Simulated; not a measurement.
**ZnS (F-43m): Se_S, q = 0**

Wanted: the geometry of Se_S at charge 0 in ZnS (F-43m), and the states that it brings. We take a cell of 54 host atoms with 1 S taken out and 1 Se put in.

Calculated with an electronic-structure code; plane-wave PAW DFT, r2SCAN; relaxation and single points of a defect supercell.

## Step 1: The starting structure

The cell holds 54 atoms: 27 Zn, 26 S and 1 Se. Its edges and angles: a = 11.435 Å, b = 11.435 Å, c = 11.435 Å, α = 60.0°, β = 60.0°, γ = 60.0°. It derives from ZnS (space group F-43m). Nearest the centre at fractional (0.250, 0.583, 0.583): Se10 at 0.00 Å, Zn35 at 2.33 Å, Zn17 at 2.33 Å, Zn33 at 2.33 Å, Zn29 at 2.33 Å, S16 at 3.81 Å, S12 at 3.81 Å, S52 at 3.81 Å.

Known beforehand: the electronic dielectric constant, 6.09, and the static one, 9.21, computed on the host (DFPT, PBEsol, on the r2SCAN cell), and a cell off the functional's own equilibrium shifts the ionic part.

The cell's shortest repeat is 11.4 Å.

## Step 2: Relaxation, r2SCAN

Each atom starts 0.05 Å or so off its site in a random direction: a symmetric start keeps its symmetry, and would miss off-centre moves and Jahn–Teller distortions. Forces are taken at one point at (¼, ¼, ¼).

q0.relax/input.yaml reads:

```yaml
crystal:
  lattice:
    - [0.0, 8.08548368, 8.08548368]
    - [8.08548368, 0.0, 8.08548368]
    - [8.08548368, 8.08548368, 0.0]
  atoms:
    - { symbol: Zn, position: [0.0, 0.0, 0.0] }
    - { symbol: S, position: [0.25, 0.25, 0.25] }
    - { symbol: Zn, position: [0.0, 0.0, 0.33333333] }
    - { symbol: S, position: [0.25, 0.25, 0.58333333] }
    - { symbol: Zn, position: [0.0, 0.0, 0.66666667] }
    - { symbol: S, position: [0.25, 0.25, 0.91666667] }
    - { symbol: Zn, position: [0.0, 0.33333333, 0.0] }
    - { symbol: S, position: [0.25, 0.58333333, 0.25] }
    - { symbol: Zn, position: [0.0, 0.33333333, 0.33333333] }
    - { symbol: Se, position: [0.25, 0.58333333, 0.58333333] }
    - { symbol: Zn, position: [0.0, 0.33333333, 0.66666667] }
    - { symbol: S, position: [0.25, 0.58333333, 0.91666667] }
    - { symbol: Zn, position: [0.0, 0.66666667, 0.0] }
    - { symbol: S, position: [0.25, 0.91666667, 0.25] }
    - { symbol: Zn, position: [0.0, 0.66666667, 0.33333333] }
    - { symbol: S, position: [0.25, 0.91666667, 0.58333333] }
    - { symbol: Zn, position: [0.0, 0.66666667, 0.66666667] }
    - { symbol: S, position: [0.25, 0.91666667, 0.91666667] }
    - { symbol: Zn, position: [0.33333333, 0.0, 0.0] }
    - { symbol: S, position: [0.58333333, 0.25, 0.25] }
    - { symbol: Zn, position: [0.33333333, 0.0, 0.33333333] }
    - { symbol: S, position: [0.58333333, 0.25, 0.58333333] }
    - { symbol: Zn, position: [0.33333333, 0.0, 0.66666667] }
    - { symbol: S, position: [0.58333333, 0.25, 0.91666667] }
    - { symbol: Zn, position: [0.33333333, 0.33333333, 0.0] }
    - { symbol: S, position: [0.58333333, 0.58333333, 0.25] }
    - { symbol: Zn, position: [0.33333333, 0.33333333, 0.33333333] }
    - { symbol: S, position: [0.58333333, 0.58333333, 0.58333333] }
    - { symbol: Zn, position: [0.33333333, 0.33333333, 0.66666667] }
    - { symbol: S, position: [0.58333333, 0.58333333, 0.91666667] }
    - { symbol: Zn, position: [0.33333333, 0.66666667, 0.0] }
    - { symbol: S, position: [0.58333333, 0.91666667, 0.25] }
    - { symbol: Zn, position: [0.33333333, 0.66666667, 0.33333333] }
    - { symbol: S, position: [0.58333333, 0.91666667, 0.58333333] }
    - { symbol: Zn, position: [0.33333333, 0.66666667, 0.66666667] }
    - { symbol: S, position: [0.58333333, 0.91666667, 0.91666667] }
    - { symbol: Zn, position: [0.66666667, 0.0, 0.0] }
    - { symbol: S, position: [0.91666667, 0.25, 0.25] }
    - { symbol: Zn, position: [0.66666667, 0.0, 0.33333333] }
    - { symbol: S, position: [0.91666667, 0.25, 0.58333333] }
    - { symbol: Zn, position: [0.66666667, 0.0, 0.66666667] }
    - { symbol: S, position: [0.91666667, 0.25, 0.91666667] }
    - { symbol: Zn, position: [0.66666667, 0.33333333, 0.0] }
    - { symbol: S, position: [0.91666667, 0.58333333, 0.25] }
    - { symbol: Zn, position: [0.66666667, 0.33333333, 0.33333333] }
    - { symbol: S, position: [0.91666667, 0.58333333, 0.58333333] }
    - { symbol: Zn, position: [0.66666667, 0.33333333, 0.66666667] }
    - { symbol: S, position: [0.91666667, 0.58333333, 0.91666667] }
    - { symbol: Zn, position: [0.66666667, 0.66666667, 0.0] }
    - { symbol: S, position: [0.91666667, 0.91666667, 0.25] }
    - { symbol: Zn, position: [0.66666667, 0.66666667, 0.33333333] }
    - { symbol: S, position: [0.91666667, 0.91666667, 0.58333333] }
    - { symbol: Zn, position: [0.66666667, 0.66666667, 0.66666667] }
    - { symbol: S, position: [0.91666667, 0.91666667, 0.91666667] }
  host:
    repeats: [3, 3, 3]
    atoms:
      - { symbol: Zn, position: [0.0, 0.0, 0.0] }
      - { symbol: S, position: [0.75, 0.75, 0.75] }
basis:
  ecutwfc: 500
  xc_grid: 2
hamiltonian:
  xc: r2scan
  pseudopotentials: { kind: paw, paw: { folder: soft_1 } }
kpoints:
  mp_grid: { grid: [1, 1, 1], shift: [0.25, 0.25, 0.25] }
scf:
  occupations: { method: fixed }
  max_iter: 100
output:
  forces: true
  charged_corrections:
    epsilon: 6.09
    static_epsilon: 9.21
    defect_position: [0.25, 0.583333, 0.583333]
relax:
  f_tol: 0.02
  max_steps: 80
  random_displacement: { amplitude: 0.05, seed: 9844 }
checkpoint:
  write: "../q0.relax.run"
  compress: false
  write_wavefunctions: true
  write_every: 100000
```

Started as:

```console
$ dft run input.yaml --threads 4 --pin off --max-ram 15073MiB --backend cpu --events-out ev --progress --plain --runs-dir out
```

Numbers of over 12 decimals in the logs are rounded to 6 here.

Log:

```text
[... repeated set-up lines and file paths are left out, and long positions are rounded to six places ...]
Engine: dft, aarch64-unknown-linux-gnu
Pseudopotentials: kind: paw
Pseudopotential: Zn, paw, valence charge 12, recommended cutoff 500 eV (meta_gga), soft_1/Zn.paw
Pseudopotential: S, paw, valence charge 6, recommended cutoff 500 eV (meta_gga), soft_1/S.paw
Pseudopotential: Se, paw, valence charge 16, recommended cutoff 500 eV (meta_gga), soft_1/Se.paw
Functional definition: r2SCAN
  parameter k0 = 0.174
  parameter k1 = 0.065
  parameter a1 = 4.9479
  exchange = r2scan_x(k0 = k0, k1 = k1, a1 = a1)
  correlation = r2scan_c
Crystal: 54 atoms, lattice volume = 1057.178 Å³
Basis set: ecut = 500 eV, 26813 PW (Γ), exchange–correlation on 180×180×180 points (8 copies of the dense FFT grid, shifted against one another)
Bands: 302, of which v1, the nominal top of the filled ones, is band 248 counted from 1 (247 counted from 0)
Symmetry: 1 space group operations
k-points: 1
Non-local potential: Zn, projectors of the file, l = 0: 2, l = 1: 2, l = 2: 3, l = 3: 1
Non-local potential: S, projectors of the file, l = 0: 2, l = 1: 2, l = 2: 1
Non-local potential: Se, projectors of the file, l = 0: 2, l = 1: 2, l = 2: 3, l = 3: 1
PAW form: soft (Blöchl's): semilocal exchange-correlation on the pseudo side does not see the compensation charge
PAW frozen core: Zn, regenerated for the run's functional (the file was generated under x = pbe(κ = 0.804, μ = 0.219515), c = pbe(β = 0.066725))
PAW frozen core: S, regenerated for the run's functional (the file was generated under x = pbe(κ = 0.804, μ = 0.219515), c = pbe(β = 0.066725))
PAW frozen core: Se, regenerated for the run's functional (the file was generated under x = pbe(κ = 0.804, μ = 0.219515), c = pbe(β = 0.066725))
PAW one-centre angular grid: Zn, 590 points (default); XC on 160 Gauss nodes
PAW one-centre angular grid: S, 302 points (default); XC on 160 Gauss nodes
PAW one-centre angular grid: Se, 590 points (default); XC on 160 Gauss nodes
Initial density: superposition of atomic densities (chi_scale 0.1, normalization cell, long waves kept (reshape's long-wave potential 0.09 eV rms))
Initial wavefunctions: pseudopotential atomic-orbital guess
Functional: x = r2scan, c = r2scan; τ floored in thin density (d = 2e-4 eV/Å³)
SCF iter   1: F=—  HF=-118873.795804 eV  |F-HF|=—  |Δ(HF+E_count)|=         —  Δρ=5.52e-2  dr2=1.84e1  dr2_τ=4.32e-1  ethr=3.10e-3  ⟨swp⟩=5.0  Hψ=1105  notcnv=0  defer=48
preconditioner: auto → Resta (q_TF=auto, 2.405 Å⁻¹)  ε∞=5.4  [insulator: Δε(μ)=3.129 eV  Ē_g=11.981 eV  n_scr=258 (ndim 8)  ℏωp=25.2 eV  f_vac=0.000  ε∞_Penn≈5.4]
SCF iter   2: F=—  HF=-118871.648286 eV  |F-HF|=—  |Δ(HF+E_count)|=    2.15e0  Δρ=1.91e-2  dr2=3.32e0  dr2_τ=4.42e-2  ethr=3.10e-3  ⟨swp⟩=2.0  Hψ=552  notcnv=0  defer=51
SCF iter   3: F=—  HF=-118871.730391 eV  |F-HF|=—  |Δ(HF+E_count)|=   8.21e-2  Δρ=1.34e-2  dr2=1.28e0  dr2_τ=1.37e-2  ethr=6.69e-4  ⟨swp⟩=2.0  Hψ=553  notcnv=0  defer=51
SCF iter   4: F=—  HF=-118871.640388 eV  |F-HF|=—  |Δ(HF+E_count)|=   9.00e-2  Δρ=3.83e-3  dr2=1.01e-1  dr2_τ=1.22e-3  ethr=2.58e-4  ⟨swp⟩=3.0  Hψ=473  notcnv=0  defer=52
SCF iter   5: F=—  HF=-118871.665682 eV  |F-HF|=—  |Δ(HF+E_count)|=   2.53e-2  Δρ=9.28e-4  dr2=5.55e-3  dr2_τ=4.18e-4  ethr=2.03e-5  ⟨swp⟩=2.0  Hψ=581  notcnv=0  defer=52
SCF iter   6: F=—  HF=-118871.666636 eV  |F-HF|=—  |Δ(HF+E_count)|=   9.54e-4  Δρ=4.62e-4  dr2=1.34e-3  dr2_τ=2.19e-5  ethr=1.12e-6  ⟨swp⟩=2.0  Hψ=504  notcnv=0  defer=52
SCF iter   7: F=—  HF=-118871.667020 eV  |F-HF|=—  |Δ(HF+E_count)|=   3.84e-4  Δρ=2.45e-4  dr2=4.38e-4  dr2_τ=5.12e-6  ethr=2.69e-7  ⟨swp⟩=2.0  Hψ=502  notcnv=0  defer=52
SCF iter   8: F=—  HF=-118871.667056 eV  |F-HF|=—  |Δ(HF+E_count)|=   3.55e-5  Δρ=8.42e-5  dr2=4.78e-5  dr2_τ=1.10e-6  ethr=8.82e-8  ⟨swp⟩=2.0  Hψ=502  notcnv=0  defer=52
SCF iter   9: F=-118871.667043 eV  HF=-118871.667037 eV  |F-HF|=6.15e-6  |Δ(HF+E_count)|=   1.84e-5  Δρ=3.64e-5  dr2=5.98e-6  dr2_τ=7.78e-8  ethr=2.02e-9  ⟨swp⟩=5.0  Hψ=1297  notcnv=0
SCF 1 converged in 9 iterations: F = -118871.667043 eV  dr2 = 5.98e-6
  greatest PAW one-centre occupation: 1.000 electrons in one spin orbital (limit 2), on the Se atom at site 9 (counted from 0), in its partial waves of l = 2
relax step   1: F+E_penalty+E_count = -118871.66704332 eV  Δ(F+E_penalty+E_count) = +0.000e0 eV  max|allowed force component| = 1.165e0 eV/Å  Δτ_max = 0.0000 Å  (9 SCF iters, dr2 threshold 1.00e-5 eV, accepted)
[... the SCF cycles and remarks between the steps are left out from here to the last step ...]
relax step   2: F+E_penalty+E_count = -118872.29119348 eV  Δ(F+E_penalty+E_count) = -6.242e-1 eV  max|allowed force component| = 4.999e-1 eV/Å  Δτ_max = 0.0902 Å  (6 SCF iters, dr2 threshold 8.49e-5 eV, accepted)
relax step   3: F+E_penalty+E_count = -118872.37472313 eV  Δ(F+E_penalty+E_count) = -8.353e-2 eV  max|allowed force component| = 4.593e-1 eV/Å  Δτ_max = 0.1494 Å  (7 SCF iters, dr2 threshold 1.56e-5 eV, accepted)
relax step   4: F+E_penalty+E_count = -118872.48070030 eV  Δ(F+E_penalty+E_count) = -1.060e-1 eV  max|allowed force component| = 3.634e-2 eV/Å  Δτ_max = 0.1383 Å  (6 SCF iters, dr2 threshold 3.88e-5 eV, accepted)
relax step   5: F+E_penalty+E_count = -118872.48070723 eV  Δ(F+E_penalty+E_count) = -6.926e-6 eV  max|allowed force component| = 3.439e-2 eV/Å  Δτ_max = 0.0000 Å  (5 SCF iters, accepted)
relax step   6: F+E_penalty+E_count = -118872.47734999 eV  Δ(F+E_penalty+E_count) = +3.357e-3 eV  max|allowed force component| = 5.917e-2 eV/Å  Δτ_max = 0.0219 Å  (7 SCF iters, rejected (line search))
SCF iter   1: F=—  HF=-118872.474997 eV  |F-HF|=—  |Δ(HF+E_count)|=         —  Δρ=6.63e-4  dr2=2.75e-3  dr2_τ=8.00e-3  ethr=5.51e-6  ⟨swp⟩=6.0  Hψ=776  notcnv=0  defer=52
SCF iter   2: F=—  HF=-118872.481489 eV  |F-HF|=—  |Δ(HF+E_count)|=   6.49e-3  Δρ=3.18e-4  dr2=4.91e-4  dr2_τ=1.31e-5  ethr=5.54e-7  ⟨swp⟩=3.0  Hψ=583  notcnv=0  defer=52
SCF iter   3: F=—  HF=-118872.481512 eV  |F-HF|=—  |Δ(HF+E_count)|=   2.32e-5  Δρ=8.64e-5  dr2=4.45e-5  dr2_τ=1.61e-6  ethr=9.90e-8  ⟨swp⟩=2.0  Hψ=502  notcnv=0  defer=48
SCF iter   4: F=—  HF=-118872.482186 eV  |F-HF|=—  |Δ(HF+E_count)|=   6.74e-4  Δρ=3.54e-5  dr2=8.04e-6  dr2_τ=9.10e-8  ethr=8.98e-9  ⟨swp⟩=2.0  Hψ=502  notcnv=0  defer=48
SCF iter   5: F=—  HF=-118872.482186 eV  |F-HF|=—  |Δ(HF+E_count)|=   5.10e-7  Δρ=1.86e-5  dr2=2.39e-6  dr2_τ=3.82e-8  ethr=1.62e-9  ⟨swp⟩=2.0  Hψ=471  notcnv=0  defer=48
SCF iter   6: F=—  HF=-118872.482185 eV  |F-HF|=—  |Δ(HF+E_count)|=   5.42e-7  Δρ=5.06e-6  dr2=3.05e-7  dr2_τ=2.11e-9  ethr=4.82e-10  ⟨swp⟩=2.0  Hψ=502  notcnv=0  defer=48
SCF iter   7: F=-118872.482185 eV  HF=-118872.482185 eV  |F-HF|=1.14e-9  |Δ(HF+E_count)|=   8.06e-8  Δρ=1.14e-6  dr2=1.92e-8  dr2_τ=2.19e-10  ethr=2.02e-11  ⟨swp⟩=5.0  Hψ=1120  notcnv=0
SCF 7 converged in 7 iterations: F = -118872.482185 eV  dr2 = 1.92e-8
relax step   7: F+E_penalty+E_count = -118872.48218544 eV  Δ(F+E_penalty+E_count) = -1.478e-3 eV  max|allowed force component| = 8.021e-3 eV/Å  Δτ_max = 0.0107 Å  (7 SCF iters, accepted)
NSCF: frozen V_eff on 1 k-points
the band table was solved once a step of the walk had ended and its energy, with any forces and stress, was formed, with the checks that follow a solve (1313 applications of the Hamiltonian). They found nothing against the state; [...]
iter 1 solved again at ethr=3.85e-12 eV; its pass at ethr=3.10e-3 eV (dr2=1.91e-8 eV) is discarded
SCF iter   1: F=—  HF=-118872.482185 eV  |F-HF|=—  |Δ(HF+E_count)|=         —  Δρ=1.14e-6  dr2=1.92e-8  dr2_τ=2.18e-10  ethr=3.85e-12  ⟨swp⟩=3.0  Hψ=1084  notcnv=0
SCF iter   2: F=-118872.482185 eV  HF=-118872.482185 eV  |F-HF|=1.44e-9  |Δ(HF+E_count)|=   1.06e-9  Δρ=7.12e-7  dr2=8.55e-9  dr2_τ=8.04e-11  ethr=3.85e-12  ⟨swp⟩=3.0  Hψ=802  notcnv=0
SCF 8 converged in 2 iterations: F = -118872.482185 eV  dr2 = 8.55e-9
NSCF: frozen V_eff on 1 k-points
the band table was solved once a step of the walk had ended and its energy, with any forces and stress, was formed, with the checks that follow a solve (912 applications of the Hamiltonian). They found nothing against the state; [...]
SCF converged after 2 iterations
Free energy (F): -118872.482185 eV
Harris-Foulkes:  -118872.482185 eV  (|F-HF|=1.44e-9)
Internal energy: -118872.482185 eV  (E = F + TS)
E sigma→0 (E₀):  -118872.482185 eV
Fermi energy:    5.676235 eV
--- Per-component energies (eV) ---
  E_band       = -409.719034
  E_kinetic    = 6819.634158
  E_local      = -64249.604833  (includes V_loc(G=0)·N_el)
  E_nonlocal   = 22854.437952
  E_hartree    = 25016.908494
  E_xc         = -4157.089517
  E_vxc        = -3805.624096  (∫ρ·V_xc dr)
  E_paw        = -69927.587580  (= ΣΔE_a)
  E_vpaw       = -12246.940803  (= ΣTr[D̂ρ^β])
  E_aug_tail   = 0.001859  (compensation charges beyond the density's cutoff)
  E_vtau       = 184.559386  (kinetic-family band-sum trace: ∫τ·v_τ [+ j·A + Jᵃ·Aᵃ] dr)
  E_ewald      = -35219.633369
  E_core_change = -9.549350  (= ΣΔE_core)
  E_smearing   = -0.000000  (= −TS)
  E_closure    = -0.000000  (closes the sum)
  Σ components = -118872.482185   (vs F -118872.482185, Δ=0.00e0)
--- Forces (eV/Å), atoms counted from 1 ---
  atom   1  Zn     0.00041466    -0.00040806     0.00260721
  atom   2  S      0.00093283    -0.00251124     0.00282429
  [... 3 atoms left out ...]
  atom   6  S     -0.00125225    -0.00024324     0.00157900
  [... 3 atoms left out ...]
  atom  10  Se     0.00802445     0.00705097     0.00194663
  [... 1 atom left out ...]
  atom  12  S      0.00315416     0.00118966    -0.00151009
  [... 3 atoms left out ...]
  atom  16  S     -0.00031173    -0.00002832    -0.00113257
  atom  17  Zn    -0.00155971    -0.00086832     0.00057051
  [... 11 atoms left out ...]
  atom  29  Zn    -0.00481829    -0.00424250    -0.00135696
  [... 3 atoms left out ...]
  atom  33  Zn    -0.00168899    -0.00127258     0.00344375
  [... 1 atom left out ...]
  atom  35  Zn     0.00199568     0.00356209     0.00510986
  [... 12 atoms left out ...]
  atom  48  S     -0.00022079    -0.00117963     0.00385264
  [... 3 atoms left out ...]
  atom  52  S      0.00053108     0.00216948    -0.00192703
  [... 2 atoms left out ...]
  max |Σ_I F_I| component: 4.74e-4 eV/Å
--- Band table (eV) ---
  k-point 0: bands = ["-41.4003", "-41.3922", "-41.3920", "-41.3798", [... 294 left out ...] "12.7910", "12.9856", "12.9858", "13.0011"]
--- Relaxed structure (7 steps of the walk, 6 accepted, 0 SCFs on fresh bases) ---
  F+E_penalty+E_count = -118872.48218544 eV   max|allowed force component| = 8.021e-3 eV/Å
  atoms:
    - { symbol: Zn, position: [0.000110, -0.000387, -0.000122] }
    - { symbol: S, position: [0.250201, 0.249945, 0.250351] }
    [... 3 atoms left out ...]
    - { symbol: S, position: [0.249992, 0.248725, 0.918746] }
    [... 3 atoms left out ...]
    - { symbol: Se, position: [0.249977, 0.583123, 0.583302] }
    [... 1 atom left out ...]
    - { symbol: S, position: [0.250059, 0.583116, 0.918346] }
    [... 3 atoms left out ...]
    - { symbol: S, position: [0.250021, 0.918173, 0.583300] }
    - { symbol: Zn, position: [-0.008965, 0.669211, 0.669601] }
    [... 11 atoms left out ...]
    - { symbol: Zn, position: [0.336146, 0.324211, 0.669744] }
    [... 3 atoms left out ...]
    - { symbol: Zn, position: [0.336098, 0.669255, 0.324454] }
    [... 1 atom left out ...]
    - { symbol: Zn, position: [0.335870, 0.669105, 0.669312] }
    [... 12 atoms left out ...]
    - { symbol: S, position: [0.915679, 0.583000, 0.918655] }
    [... 3 atoms left out ...]
    - { symbol: S, position: [0.915676, 0.918297, 0.583305] }
    [... 2 atoms left out ...]
```

It took 3.5 min on 4 threads of Arm Neoverse V1, shared host; peak memory 2.9 GiB; 14 min of CPU time.

Relaxation path:

| step | energy less that of the first step (eV) | largest force component (eV/Å) |
| --- | --- | --- |
| 1 | 0.0000 | 1.1652 |
| 2 | -0.6242 | 0.4999 |
| 3 | -0.7077 | 0.4593 |
| 4 | -0.8137 | 0.0363 |
| 5 | -0.8137 | 0.0344 |
| 6 | -0.8103 | 0.0592 |
| 7 | -0.8151 | 0.0080 |

Relaxation step 6 was tried and not accepted.

The atoms that moved most (Å, from the sites as typed, ahead of the random displacement):

| atom | dx | dy | dz | length |
| --- | --- | --- | --- | --- |
| Zn17 | 0.045 | -0.050 | -0.051 | 0.084 |
| Zn29 | -0.048 | 0.047 | -0.050 | 0.084 |
| Zn33 | -0.050 | -0.050 | 0.044 | 0.084 |
| Zn35 | 0.042 | 0.041 | 0.041 | 0.072 |
| S6 | 0.007 | 0.016 | -0.010 | 0.020 |
| S48 | 0.014 | 0.007 | -0.010 | 0.019 |
| S16 | 0.013 | -0.001 | 0.013 | 0.018 |
| S12 | 0.013 | 0.013 | 0.000 | 0.018 |

The largest force component ends at 0.0080 eV/Å, within the tolerance of 0.02 eV/Å. The energy fell by 0.82 eV, counted from the randomly displaced start.

Neighbours of Se10 at the end:

| atom | distance (Å) |
| --- | --- |
| Zn35 | 2.408 |
| Zn33 | 2.417 |
| Zn29 | 2.417 |
| Zn17 | 2.418 |
| S4 | 3.823 |
| S46 | 3.824 |
| S8 | 3.825 |
| S52 | 3.828 |
| S14 | 3.828 |
| S26 | 3.828 |
| S22 | 3.828 |
| S48 | 3.829 |
| S6 | 3.830 |
| S28 | 3.830 |
| S16 | 3.831 |
| S12 | 3.832 |

(Part 1 of 2 ends here.)

[Logs are printed without paths, hosts, clocks, repeated set-up lines and the standing remarks that a program may print on its own settings, such as how far it seeks lower states.]

[Hosts, paths, dates, database ids (printed as entryN), source tags and the programs' standing remarks are cut or masked in the printed files.]

[A defect's name tells the site on which it was built; relaxed atoms can leave that site.]

[For some hosts the program warned that the k-mesh of the response run may be too coarse for force constants and the static dielectric constant; such warnings are not shown here.]
